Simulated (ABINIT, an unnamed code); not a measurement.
# Excitons of CdTe (F-43m) on ever denser meshes, part 2 of 2

Aim: follow the lowest exciton of CdTe (F-43m) as the mesh is refined.

ABINIT 10.8.3 and the unnamed code; PBE and many-body steps on it, plane waves. Known limits of the many-body steps: not at the basis limit; exchange with frozen shells missing; mesh may overstate the screening; no spin-orbit coupling; coarse k mesh; bindings not settled in the k mesh.

So far. Step 12 (Empty states on the mesh, 8×8×8 mesh, 32 bands): On this mesh the gap is 0.935 eV.

## 13. Denser, shifted k mesh (8×8×8)

This step: Bethe-Salpeter equation on PBE with a scissors shift, plane waves, norm-conserving pseudopotentials.

File run.abi:

```
acell 3*1.0 Angstrom
rprim 
  0.000000000000 3.240000000000 3.240000000000
  3.240000000000 0.000000000000 3.240000000000
  3.240000000000 3.240000000000 0.000000000000
ntypat 2
znucl 48 52
natom 2
typat 1 2
xred 
  0.000000000000 0.000000000000 0.000000000000
  0.250000000000 0.250000000000 0.250000000000
pp_dirpath "pseudos"
pseudos "Cd.upf, Te.upf"
ecut 47
ngkpt 8 8 8
nshiftk 1
shiftk 0.11 0.21 0.31
kptopt 3
chksymbreak 0
istwfk *1
occopt 1
irdwfk 1
optdriver 99
bs_calctype 1
mbpt_sciss 1.089 eV
bs_loband 16
nband 22
bs_exchange_term 1
bs_coulomb_term 21
bs_coupling 0
bs_algorithm 2
bs_freq_mesh 0 8 0.05 eV
zcut 0.15 eV
ecuteps 3
ecutwfn 23.5
inclvkb 2
mdf_epsinf 8.67
irdden 1
bs_haydock_niter 300
bs_haydock_tol -0.02 0
indata_prefix "in"
outdata_prefix "out"
tmpdata_prefix "tmp"
```

Run with:

```
$ OMP_NUM_THREADS=1 mpirun -n 8 abinit run.abi > log
```

Numbers from this step:

- direct gap of the transition levels: 2.024 eV
- transitions in the window: 6144
- Coulomb term of one mesh cell: 0.1445 eV

Mean over the three Cartesian directions of q; broadening 0.15 eV; transition window only. Limits: finite bands, cutoff and mesh; exchange with frozen shells missing; no spin-orbit coupling; exciton not shown settled in the k mesh. ε₂ against photon energy; read off at these points:

| photon energy (eV) | BSE | no electron-hole interaction | Kohn-Sham, no shift |
| --- | --- | --- | --- |
| 0.00 | 0 | 0 | 0 |
| 0.20 | 0.0277 | 0.0202 | 0.0907 |
| 0.40 | 0.0572 | 0.0415 | 0.215 |
| 0.60 | 0.0907 | 0.0652 | 0.467 |
| 0.80 | 0.132 | 0.0930 | 1.31 |
| 1.00 | 0.187 | 0.128 | 2.27 |
| 1.20 | 0.271 | 0.178 | 1.24 |
| 1.40 | 0.425 | 0.256 | 1.30 |
| 1.60 | 0.816 | 0.412 | 2.46 |
| 1.80 | 2.25 | 0.863 | 2.92 |
| 1.90 | 2.98 | 1.46 | 3.34 |
| 2.00 | 2.44 | 2.33 | 3.54 |
| 2.20 | 1.51 | 1.68 | 3.56 |
| 2.40 | 2.17 | 1.17 | 5.93 |
| 2.60 | 3.64 | 1.96 | 8.17 |
| 2.80 | 4.44 | 2.74 | 6.76 |
| 3.00 | 4.68 | 3.41 | 6.60 |
| 3.20 | 6.05 | 3.37 | 8.04 |
| 3.40 | 9.96 | 4.69 | 8.04 |
| 3.50 | 11.0 | 6.10 | 7.89 |
| 3.60 | 10.3 | 7.30 | 7.51 |
| 3.80 | 7.77 | 7.71 | 6.87 |
| 4.00 | 8.72 | 6.38 | 7.67 |
| 4.10 | 9.33 | 6.68 | 9.11 |
| 4.20 | 9.17 | 7.52 | 11.2 |
| 4.40 | 8.12 | 8.20 | 15.1 |
| 4.60 | 7.14 | 7.87 | 12.2 |
| 4.80 | 7.33 | 7.07 | 9.74 |
| 5.00 | 10.0 | 7.04 | 9.30 |
| 5.20 | 14.2 | 9.32 | 8.18 |
| 5.25 | 14.4 | 10.3 | 7.91 |
| 5.40 | 11.5 | 14.0 | 7.63 |
| 5.50 | 9.17 | 15.1 | 7.95 |
| 5.60 | 7.81 | 14.2 | 8.23 |
| 5.80 | 6.86 | 10.5 | 8.34 |
| 6.00 | 6.27 | 9.45 | 7.16 |
| 6.20 | 5.41 | 8.77 | 5.95 |
| 6.40 | 5.78 | 7.68 | 5.73 |
| 6.60 | 6.69 | 8.00 | 5.36 |
| 6.70 | 7.02 | 8.26 | 4.98 |
| 6.80 | 6.65 | 8.43 | 4.59 |
| 7.00 | 5.45 | 7.74 | 3.80 |
| 7.20 | 4.81 | 6.29 | 3.52 |
| 7.40 | 4.75 | 5.85 | 3.10 |
| 7.60 | 4.49 | 5.60 | 2.43 |
| 7.80 | 4.12 | 4.95 | 1.98 |

## 14. Screening cutoff above the file's

Changes to run.abi since step 13:

```diff
@@ -15,6 +15,6 @@
 ecut 47
-ngkpt 8 8 8
+ngkpt 4 4 4
 nshiftk 1
-shiftk 0.11 0.21 0.31
-kptopt 3
+shiftk 0 0 0
+kptopt 1
 chksymbreak 0
@@ -27,16 +27,13 @@
 bs_loband 16
-nband 22
+nband 20
 bs_exchange_term 1
-bs_coulomb_term 21
+bs_coulomb_term 11
 bs_coupling 0
-bs_algorithm 2
-bs_freq_mesh 0 8 0.05 eV
+bs_algorithm 1
+bs_freq_mesh 0 5 0.05 eV
 zcut 0.15 eV
-ecuteps 3
+ecuteps 16.5
 ecutwfn 23.5
 inclvkb 2
-mdf_epsinf 8.67
-irdden 1
-bs_haydock_niter 300
-bs_haydock_tol -0.02 0
+irdscr 1
 indata_prefix "in"
```

The run ended normally, though the input holds a fault or crude settings.

The fault put into this input: screening cutoff above the file's.

## 15. The runs together

| run | mesh | transitions | broadening (eV) | direct gap (eV) | lowest state (eV) | binding (eV) | mesh cell's term (eV) | tallest peak (eV) | height |
| --- | --- | --- | --- | --- | --- | --- | --- | --- | --- |
| excitons | 4×4×4 | 768 | 0.15 | 1.860 | 1.777 | 0.083 | 0.088 | 1.80 | 54.5 |
| triplet (no exchange term) | 4×4×4 | 384 | 0.15 | 1.860 | 1.762 | 0.098 | 0.088 | - | - |
| beyond Tamm-Dancoff | 4×4×4 | 384 | 0.15 | 1.860 | 1.780 | 0.080 | 0.088 | 1.80 | 53.7 |
| model screening | 4×4×4 | 768 | 0.15 | 1.860 | - | - | 0.289 | 1.60 | 52.5 |
| denser, shifted k mesh (6×6×6) | 6×6×6 | 2592 | 0.15 | 2.124 | - | - | 0.193 | 5.30 | 12.8 |
| denser, shifted k mesh (8×8×8) | 8×8×8 | 6144 | 0.15 | 2.024 | - | - | 0.144 | 5.25 | 14.4 |

## 16. Outcome

```yaml
excitons: lowest state 1.777 eV (not settled in the k mesh)
triplet_no_exchange_term: lowest state 1.762 eV (not settled in the k mesh)
beyond_tamm_dancoff: lowest state 1.780 eV (not settled in the k mesh)
model_screening: tallest peak 1.6 eV
denser_shifted_k_mesh_6x6x6: tallest peak 5.3 eV
denser_shifted_k_mesh_8x8x8: tallest peak 5.2 eV
```

On the 4×4×4 mesh the lowest exciton lies at 1.777 eV, 0.083 eV below the direct gap; one cell of the mesh carries a screened Coulomb term of 0.09 eV, so this binding is not shown settled. Triplet (no exchange term), against «excitons (4×4×4)»: the lowest state moves by −0.015 eV (keys changed: nband, bs_exchange_term and bs_freq_mesh). Triplets are dark. Beyond Tamm-Dancoff, against «excitons (4×4×4)»: the lowest state stays within 0.01 eV (keys changed: nband, bs_coupling and bs_freq_mesh). Model screening, against «excitons (4×4×4)»: the tallest peak goes from 1.80 eV to 1.60 eV (keys changed: bs_coulomb_term, bs_algorithm, irdscr, mdf_epsinf, irdden, bs_haydock_niter and bs_haydock_tol). Denser, shifted k mesh (6×6×6), against «model screening (4×4×4)»: the tallest peak goes from 1.60 eV to 5.30 eV (keys changed: ngkpt, shiftk, kptopt and ecuteps). Denser, shifted k mesh (8×8×8), against «denser, shifted k mesh (6×6×6)»: the tallest peak goes from 5.30 eV to 5.25 eV (keys changed: ngkpt). For «beyond Tamm-Dancoff» the program prints the energy to 0.01 eV alone, so further digits and smaller shifts mean nothing. A rigid shift treats all transitions alike. In the G0W0 table the openings from the upper filled bands to the empty bands at the same k run from +1.09 to +1.25 eV (median +1.25), where the shift is +1.09 eV, so peaks stand off by such differences. Lines within a few meV of each other can be one level split by numerical noise, or distinct levels. Screening is static and electronic alone, and only transitions inside the band window count. The norm-conserving file of at least one element keeps a d shell over frozen s and p shells of the same row. Exchange with those shells is missing from the self-energy, an error of 0.3 to 0.9 eV in cases checked, whose sign depends on which edge lies on those atoms. The many-body steps are scalar-relativistic: spin-orbit coupling is not in them.

[Paths, hosts, dates, memory and timing lines, banners, echoed tables and standing remarks are left out of the program output.]

[Logs are printed without paths, hosts, clocks, repeated set-up lines and the standing remarks that a program may print on its own settings, such as how far it seeks lower states.]

[Runs of the session that timed out or met a known fault of the program may be left out.]

[Hosts, paths, dates, database ids (printed as entryN), source tags and the programs' standing remarks are cut or masked in the printed files.]

[G0W0 gaps are taken among the corrected bands and points alone; a level outside them can change the order at an edge.]

[Where the unnamed code stands beside ABINIT at settings called matched, ABINIT's density can come from a denser mesh and the files from another edition; pairs whose starting gaps differed by over 0.03 eV were left out, so agreement reads better than it is.]
